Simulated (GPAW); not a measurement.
The Zr L₃ edge of atom 1 in ZrSi (Cmcm), with 5 Si at 2.74 Å and 2 Si at 2.91 Å (7-fold, site symmetry m2m), was computed in 2 ways: excited-electron core hole (neutral cell) and no core hole. Program and functional: GPAW, LDA, Gaussian full width 1.57 eV up to 4 eV, rising linearly to 3.5 eV at 25 eV; cells of 4 and 16 atoms (the run without a hole in the smaller).

Each run is counted from its own lowest empty level or Fermi level and scaled to a mean of 1 over its first 20 eV.

| E (eV) | run 1 | run 2 |
| --- | --- | --- |
| -2.0 | 0.00 | 0.00 |
| -1.5 | 0.01 | 0.03 |
| -1.0 | 0.05 | 0.15 |
| -0.5 | 0.20 | 0.52 |
| 0.0 | 0.46 | 1.17 |
| 0.5 | 0.79 | 1.94 |
| 1.0 | 1.12 | 2.60 |
| 1.5 | 1.47 | 3.00 |
| 2.0 | 1.90 | 3.03 |
| 2.5 | 2.27 | 2.61 |
| 3.0 | 2.34 | 2.06 |
| 3.5 | 2.16 | 1.74 |
| 4.0 | 1.95 | 1.62 |
| 4.5 | 1.83 | 1.49 |
| 5.0 | 1.75 | 1.29 |
| 5.5 | 1.60 | 1.11 |
| 6.0 | 1.40 | 0.96 |
| 6.5 | 1.22 | 0.86 |
| 7.0 | 1.08 | 0.78 |
| 7.5 | 0.97 | 0.72 |
| 8.0 | 0.89 | 0.68 |
| 8.5 | 0.85 | 0.67 |
| 9.0 | 0.83 | 0.66 |
| 9.5 | 0.80 | 0.64 |
| 10.0 | 0.76 | 0.60 |
| 10.5 | 0.71 | 0.56 |
| 11.0 | 0.68 | 0.53 |
| 11.5 | 0.66 | 0.54 |
| 12.0 | 0.65 | 0.55 |
| 12.5 | 0.64 | 0.57 |
| 13.0 | 0.63 | 0.57 |
| 13.5 | 0.63 | 0.57 |
| 14.0 | 0.62 | 0.55 |
| 14.5 | 0.62 | 0.54 |
| 15.0 | 0.60 | 0.52 |
| 15.5 | 0.58 | 0.49 |
| 16.0 | 0.55 | 0.47 |
| 16.5 | 0.53 | 0.46 |
| 17.0 | 0.51 | 0.46 |
| 17.5 | 0.50 | 0.48 |
| 18.0 | 0.51 | 0.50 |
| 18.5 | 0.53 | 0.52 |
| 19.0 | 0.55 | 0.54 |
| 19.5 | 0.58 | 0.55 |
| 20.0 | 0.60 | 0.55 |
| 20.5 | 0.60 | 0.54 |
| 21.0 | 0.59 | 0.53 |
| 21.5 | 0.57 | 0.50 |
| 22.0 | 0.54 | 0.48 |
| 22.5 | 0.51 | 0.47 |
| 23.0 | 0.49 | 0.45 |
| 23.5 | 0.47 | 0.44 |
| 24.0 | 0.46 | 0.43 |
| 24.5 | 0.45 | 0.43 |
| 25.0 | 0.44 | 0.43 |
| 25.5 | 0.44 | 0.42 |
| 26.0 | 0.44 | 0.42 |
| 26.5 | 0.44 | 0.43 |
| 27.0 | 0.44 | 0.43 |
| 27.5 | 0.44 | 0.43 |
| 28.0 | 0.45 | 0.44 |
| 28.5 | 0.45 | 0.45 |
| 29.0 | 0.46 | 0.46 |
| 29.5 | 0.47 | 0.48 |
| 30.0 | 0.48 | 0.50 |
| 30.5 | 0.50 | 0.52 |
| 31.0 | 0.52 | 0.54 |
| 31.5 | 0.53 | 0.56 |
| 32.0 | 0.55 | 0.58 |

Q: Which run is which?

Run 1: no core hole (area from −2 to 6 eV 10.3, main maxima 2.8 eV (2.35) and 20.4 eV (0.60)). Run 2: excited-electron core hole (neutral cell) (area from −2 to 6 eV 12.4, main maxima 1.8 eV (3.08) and 19.8 eV (0.55)). With each curve scaled to its own mean, the area from −2 to 6 eV with the hole is 12.4 against 10.3, and the centre of weight from −1 to 20 eV moves by -1.1 eV: the hole pulls the absorber's empty states down.

What the underlying runs cost (GPAW, LDA, ZrSi, cutoff 430 eV), all on 4 MPI ranks of Intel Xeon 6975P-C (Granite Rapids), shared host:

| run | atoms | k-mesh | spectrum's k-mesh | empty bands | core hole | wall time |
| --- | --- | --- | --- | --- | --- | --- |
| SCF | 4 | 7×7×7 | – | – | – | 17 s |
| core-level spectrum | 4 | 10×10×9 | 5×5×5 | 55 | – | 44 s |
| core-level spectrum | 16 | 3×3×3 | 3×3×3 | 209 | XCH | 1.9 min |

[Hosts, paths, dates, database ids (printed as entryN), source tags and the programs' standing remarks are cut or masked in the printed files.]

[Lists of maxima count a maximum above −3 eV only where it reaches 4 % of the highest in the window and stands out from its surroundings by 2 % of it (1.5 % where it reaches 55 %); shoulders and weaker maxima are passed over, and of the rest the first, up to two pre-edge ones and the few strongest are named.]
